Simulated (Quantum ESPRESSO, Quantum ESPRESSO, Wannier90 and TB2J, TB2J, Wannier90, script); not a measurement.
## TB2J couplings of CrI2 against self-consistent energies

Aim: exchange couplings of CrI2 from a Wannier model, and a test of them on the energies of other orders.

Main program and level: Quantum ESPRESSO, Wannier90 and TB2J; PBE with U = 3.5 eV on Cr, plane waves, collinear spins.

This is a report of a sequence of runs, with most program output left out.

## 1. Starting point

Symmetry: C2/m, No. 12, monoclinic system. The conventional cell has a = 7.871 Å, b = 3.947 Å, c = 8.096 Å, α = 90.00°, β = 115.40°, γ = 90.00°. Nearest to Cr lie 6 I at 2.74 to 3.37 Å. I has 3 Cr at 2.74 to 3.37 Å nearest. Farther neighbours and most contacts between anions are not listed.

The cell is taken from the Materials Project. The cell comes from a database of computed structures and need not be a phase that has been made.

## 2. Collinear state

Isotropic couplings come from the two spin channels of a collinear state, so this run has no spin–orbit coupling. It also sets the energy scale for the windows.

Starting order: parallel moments.

Contents of scf.in:

```
&control
  calculation = 'scf', prefix = 'w', outdir = './tmp', pseudo_dir = './pseudo'
/
&system
  ibrav = 0, nat = 3, ntyp = 2
  ecutwfc = 71
  occupations = 'smearing', smearing = 'fd', degauss = 0.003675
  nbnd = 21
  nspin = 2
  starting_magnetization(1) = 0.321
/
&electrons
  conv_thr = 1e-09, mixing_beta = 0.4, mixing_mode = 'plain', electron_maxstep = 100
/
CELL_PARAMETERS angstrom
 3.93545200 -1.97348300 0.00000000
 3.93545200 1.97348300 0.00000000
 -3.47249500 0.00000000 7.31389600
ATOMIC_SPECIES
 Cr 1.0 Cr.upf
 I 1.0 I.upf
ATOMIC_POSITIONS crystal
 Cr 0.00000000 0.00000000 0.00000000
 I 0.27636300 0.27636300 0.77673800
 I 0.72363700 0.72363700 0.22326200
K_POINTS automatic
 5 5 3 0 0 0
HUBBARD ortho-atomic
 U Cr-3d 3.5
```

Command:

```
> OMP_NUM_THREADS=1 mpirun -n 4 pw.x -nk 4 -in scf.in > scf.out
```

Elapsed: 50 s, on 4 MPI ranks of Arm Neoverse V1, shared host; 3.3 min of CPU time.

Numbers from this step:

| Quantity | Value |
| --- | --- |
| Fermi energy | 4.218 eV |
| magnetization | 4 μB |
| absolute magnetization | 4.55 μB |

Spin moment in the sphere by atom:

| atom | spin moment in the sphere (μB) |
| --- | --- |
| Cr1 | 3.79 |
| I2 | -0.09 |
| I3 | -0.09 |

The run ends ferromagnetic, in the typed pattern.

## 3. Non-self-consistent run

This interface needs every point of a uniform mesh, without symmetry, and many empty states for the outer window.

Contents of nscf.in:

```
&control
  calculation = 'nscf', prefix = 'w', outdir = './tmp', pseudo_dir = './pseudo', verbosity = 'low'
/
&system
  ibrav = 0, nat = 3, ntyp = 2
  ecutwfc = 71
  occupations = 'smearing', smearing = 'fd', degauss = 0.003675
  nbnd = 27
  nspin = 2
  starting_magnetization(1) = 0.321
  nosym = .true., noinv = .true.
/
&electrons
  conv_thr = 1e-09, mixing_beta = 0.4, mixing_mode = 'plain', electron_maxstep = 100, diago_full_acc = .true.
/
CELL_PARAMETERS angstrom
 3.93545200 -1.97348300 0.00000000
 3.93545200 1.97348300 0.00000000
 -3.47249500 0.00000000 7.31389600
ATOMIC_SPECIES
 Cr 1.0 Cr.upf
 I 1.0 I.upf
ATOMIC_POSITIONS crystal
 Cr 0.00000000 0.00000000 0.00000000
 I 0.27636300 0.27636300 0.77673800
 I 0.72363700 0.72363700 0.22326200
K_POINTS crystal
27
 0.0000000000 0.0000000000 0.0000000000 0.03703704
 0.0000000000 0.0000000000 0.3333333333 0.03703704
 0.0000000000 0.0000000000 0.6666666667 0.03703704
 ... (the rest of the uniform mesh)
HUBBARD ortho-atomic
 U Cr-3d 3.5
```

Command:

```
> OMP_NUM_THREADS=1 mpirun -n 4 pw.x -nk 4 -in nscf.in > nscf.out
```

Elapsed: 54 s, on 4 MPI ranks; 3.6 min of CPU time.

## 4. The interface to Wannier90, spin up

Overlaps and projections are written for Wannier90; the same call with spin_component = 'down' serves the other channel.

Contents of pw2wan.in:

```
&inputpp
  outdir = './tmp', prefix = 'w', seedname = 'w_up'
  write_mmn = .true., write_amn = .true., spin_component = 'up'
/
```

Command:

```
> OMP_NUM_THREADS=1 mpirun -n 4 pw2wannier90.x -in pw2wan.in > pw2wannier90_up.out
```

Wall time 12 s (4 MPI ranks); 48 s of CPU time.

## 5. Wannier90, spin up

The subspace is chosen for smoothness across the zone with the frozen states kept; with no localisation steps the functions are the projections of the trial orbitals on that subspace.

Contents of w_up.win:

```
num_wann = 14
num_bands = 23
exclude_bands = 1-4
dis_win_max = 13.79
dis_froz_max = 6.22
dis_num_iter = 200
dis_conv_tol = 1e-7
dis_mix_ratio = 0.8
num_iter = 0
conv_tol = 1e-6
conv_window = 4
num_print_cycles = 50
guiding_centres = true
write_hr = true
write_xyz = true
begin projections
f=0.000000,0.000000,0.000000:s;d
f=0.276363,0.276363,0.776738:s;p
f=0.723637,0.723637,0.223262:s;p
end projections
begin unit_cell_cart
ang
 3.93545200 -1.97348300 0.00000000
 3.93545200 1.97348300 0.00000000
 -3.47249500 0.00000000 7.31389600
end unit_cell_cart
begin atoms_frac
Cr 0.00000000 0.00000000 0.00000000
I 0.27636300 0.27636300 0.77673800
I 0.72363700 0.72363700 0.22326200
end atoms_frac
mp_grid = 3 3 3
begin kpoints
 0.0000000000 0.0000000000 0.0000000000
 0.0000000000 0.0000000000 0.3333333333
 0.0000000000 0.0000000000 0.6666666667
 ... (the rest of the uniform mesh)
end kpoints
```

Command:

```
> OMP_NUM_THREADS=1 mpirun -n 4 wannier90.x w_up > wannier90_up.out
```

Read from the output:

| Quantity | Value |
| --- | --- |
| gauge-invariant spread | 15.88 Å² |
| diagonal spread | 0.01744 Å² |
| off-diagonal spread | 5.693 Å² |
| total spread | 21.59 Å² |

Interpolated by postw90 (geninterp) along a path through the zone, the model misses the run's bands near the Fermi energy by 37 meV r.m.s. (130 meV at most).

## 6. Wannier90, spin down

w_dn.win is the same file as w_up.win; the overlaps are those of the other spin channel.

Command:

```
> OMP_NUM_THREADS=1 mpirun -n 4 wannier90.x w_dn > wannier90_dn.out
```

This step gave:

* gauge-invariant spread: 16.83 Å²
* diagonal spread: 0.01588 Å²
* off-diagonal spread: 5.724 Å²
* total spread: 22.57 Å²

Interpolated by postw90 (geninterp) along a path through the zone, the model misses the run's bands near the Fermi energy by 7.5 meV r.m.s. (38 meV at most).

## 7. Couplings by TB2J, mesh 7×7×3

TB2J builds Green's functions from the two spin models and rotates the on-site exchange splitting of each magnetic atom.

Command:

```
> OMP_NUM_THREADS=1 wann2J.py --posfile POSCAR --efermi 4.2184 --kmesh 7 7 3 --elements Cr --prefix_up w_up --prefix_down w_dn --emin -14.4 --nz 60 --rcut 8 --np 1 --output_path TB2J_results > tb2j.out
```

The first shells (meV; mean, least and largest); the sums below use all pairs:

| pair | distance (Å) | pairs | mean | least | largest |
| --- | --- | --- | --- | --- | --- |
| Cr-Cr | 3.947 | 2 | 3.74 | 3.74 | 3.74 |
| Cr-Cr | 4.403 | 4 | 0.243 | 0.243 | 0.243 |
| Cr-Cr | 7.109 | 4 | 0.0217 | 0.0217 | 0.0217 |
| Cr-Cr | 7.590 | 4 | 0.044 | 0.044 | 0.044 |

## 8. Order with parallel moments +

Each order is converged on its own, with no rigid moments, to test what the couplings predict.

Contents of order.in:

```
&control
  calculation = 'scf', prefix = 'w', outdir = './tmp', pseudo_dir = './pseudo'
/
&system
  ibrav = 0, nat = 3, ntyp = 2
  ecutwfc = 71
  occupations = 'smearing', smearing = 'fd', degauss = 0.003675
  nspin = 2
  starting_magnetization(1) = 0.321
/
&electrons
  conv_thr = 1e-07, mixing_beta = 0.25, mixing_mode = 'local-TF', electron_maxstep = 100
/
CELL_PARAMETERS angstrom
 3.93545200 -1.97348300 0.00000000
 3.93545200 1.97348300 0.00000000
 -3.47249500 0.00000000 7.31389600
ATOMIC_SPECIES
 Cr 1.0 Cr.upf
 I 1.0 I.upf
ATOMIC_POSITIONS crystal
 Cr 0.00000000 0.00000000 0.00000000
 I 0.27636300 0.27636300 0.77673800
 I 0.72363700 0.72363700 0.22326200
K_POINTS automatic
 9 9 4 0 0 0
HUBBARD ortho-atomic
 U Cr-3d 3.5
```

Command:

```
> OMP_NUM_THREADS=1 mpirun -n 4 pw.x -nk 4 -in order.in > order.out
```

Elapsed: 2.9 min, on 4 MPI ranks; 12 min of CPU time.

The typed signs were kept, and the largest moment is 3.79 μB.

## 9. Order antiferro q=(1/2,1/2,0) +−

The next order is run with the same settings on a mesh of roughly like spacing.

Contents of order.in:

```
&control
  calculation = 'scf', prefix = 'w', outdir = './tmp', pseudo_dir = './pseudo'
/
&system
  ibrav = 0, nat = 6, ntyp = 3
  ecutwfc = 71
  occupations = 'smearing', smearing = 'fd', degauss = 0.003675
  nspin = 2
  starting_magnetization(1) = 0.321
  starting_magnetization(2) = -0.321
/
&electrons
  conv_thr = 1e-07, mixing_beta = 0.25, mixing_mode = 'local-TF', electron_maxstep = 100
/
CELL_PARAMETERS angstrom
 7.87090400 -3.94696600 0.00000000
 7.87090400 0.00000000 0.00000000
 -3.47249500 0.00000000 7.31389600
ATOMIC_SPECIES
 Cr1 1.0 Cr.upf
 Cr2 1.0 Cr.upf
 I 1.0 I.upf
ATOMIC_POSITIONS crystal
 Cr1 0.00000000 0.00000000 0.00000000
 Cr2 0.50000000 0.00000000 0.00000000
 I 0.00000000 0.27636300 0.77673800
 I 0.50000000 0.27636300 0.77673800
 I 0.00000000 0.72363700 0.22326200
 I 0.50000000 0.72363700 0.22326200
K_POINTS automatic
 9 9 4 0 0 0
HUBBARD ortho-atomic
 U Cr1-3d 3.5
 U Cr2-3d 3.5
```

It took 19 min on 4 MPI ranks; 78 min of CPU time.

The typed signs were kept, and the largest moment is 3.78 μB.

## 10. Order antiferro q=(0,1/2,0) +−

This run holds the same structure in another cell (a 8.805 → 4.403 Å, b 7.871 → 8.805 Å, α 115.4 → 112.5°, γ 26.6 → 53.3°).

Changes to order.in since step 9:

```diff
@@ -15,4 +15,4 @@
 CELL_PARAMETERS angstrom
- 7.87090400 -3.94696600 0.00000000
- 7.87090400 0.00000000 0.00000000
+ 3.93545200 -1.97348300 0.00000000
+ 7.87090400 3.94696600 0.00000000
  -3.47249500 0.00000000 7.31389600
@@ -24,9 +24,9 @@
  Cr1 0.00000000 0.00000000 0.00000000
- Cr2 0.50000000 0.00000000 0.00000000
- I 0.00000000 0.27636300 0.77673800
- I 0.50000000 0.27636300 0.77673800
- I 0.00000000 0.72363700 0.22326200
- I 0.50000000 0.72363700 0.22326200
+ Cr2 0.00000000 0.50000000 0.00000000
+ I 0.27636300 0.13818150 0.77673800
+ I 0.27636300 0.63818150 0.77673800
+ I 0.72363700 0.36181850 0.22326200
+ I 0.72363700 0.86181850 0.22326200
 K_POINTS automatic
- 9 9 4 0 0 0
+ 9 5 4 0 0 0
 HUBBARD ortho-atomic
```

The job ended after 13 min (4 MPI ranks).

The typed signs were kept, and the largest moment is 3.77 μB.

## 11. Prediction against energy

With E = −Σ J e·e over ordered pairs, the couplings give each order's energy by summing J times the product of the signs. Wavevectors q are fractions of the reciprocal vectors of the primitive cell. Both columns are counted from the first order, in meV a magnetic atom.

| order | largest moment (μB) | self-consistent | from the couplings |
| --- | --- | --- | --- |
| ferro + | 3.79 | 0.0 | 0.0 |
| antiferro q=(1/2,1/2,0) +− | 3.78 | -2.4 | 2.5 |
| antiferro q=(0,1/2,0) +− | 3.77 | 6.8 | 16.3 |

## 12. Results

```
energy of antiferro q=(1/2,1/2,0) +− above the first order : -2.4 meV self-consistent, 2.5 meV from the couplings
energy of antiferro q=(0,1/2,0) +− above the first order   : 6.8 meV self-consistent, 16.3 meV from the couplings
```

In words: For antiferro q=(1/2,1/2,0) +− the couplings predict 2.5 meV and the self-consistent runs give -2.4 meV; the difference is too small for these meshes to test. For antiferro q=(0,1/2,0) +− the couplings predict 16.3 meV and the self-consistent runs give 6.8 meV, a ratio of 2.39. Of the orders run, antiferro q=(1/2,1/2,0) +− lies lowest, which the couplings don't find. The couplings were taken on one mesh alone. The couplings reach to 7.9 Å, describe small rotations about one state, and rest on the on-site splitting alone; TB2J also has known faults with misplaced Wannier centres. Other orders than these were not tried. The cell comes from a database of computed structures and need not be a phase that has been made.

[Logs and program files are shortened in this print: banners, set-up blocks, solver, clock and traceback lines can be left out without a mark of their own.]

[Logs are printed without paths, hosts, clocks, repeated set-up lines and the standing remarks that a program may print on its own settings, such as how far it seeks lower states.]

[Hosts, paths, dates, database ids (printed as entryN), source tags and the programs' standing remarks are cut or masked in the printed files.]

[Where a cell is said to come from a database of computed structures, the database is the Materials Project.]

[Lattice constants of own cells that a recipe calls measured were typed without a cited source.]

[This study's Quantum ESPRESSO runs used version 7.5.]
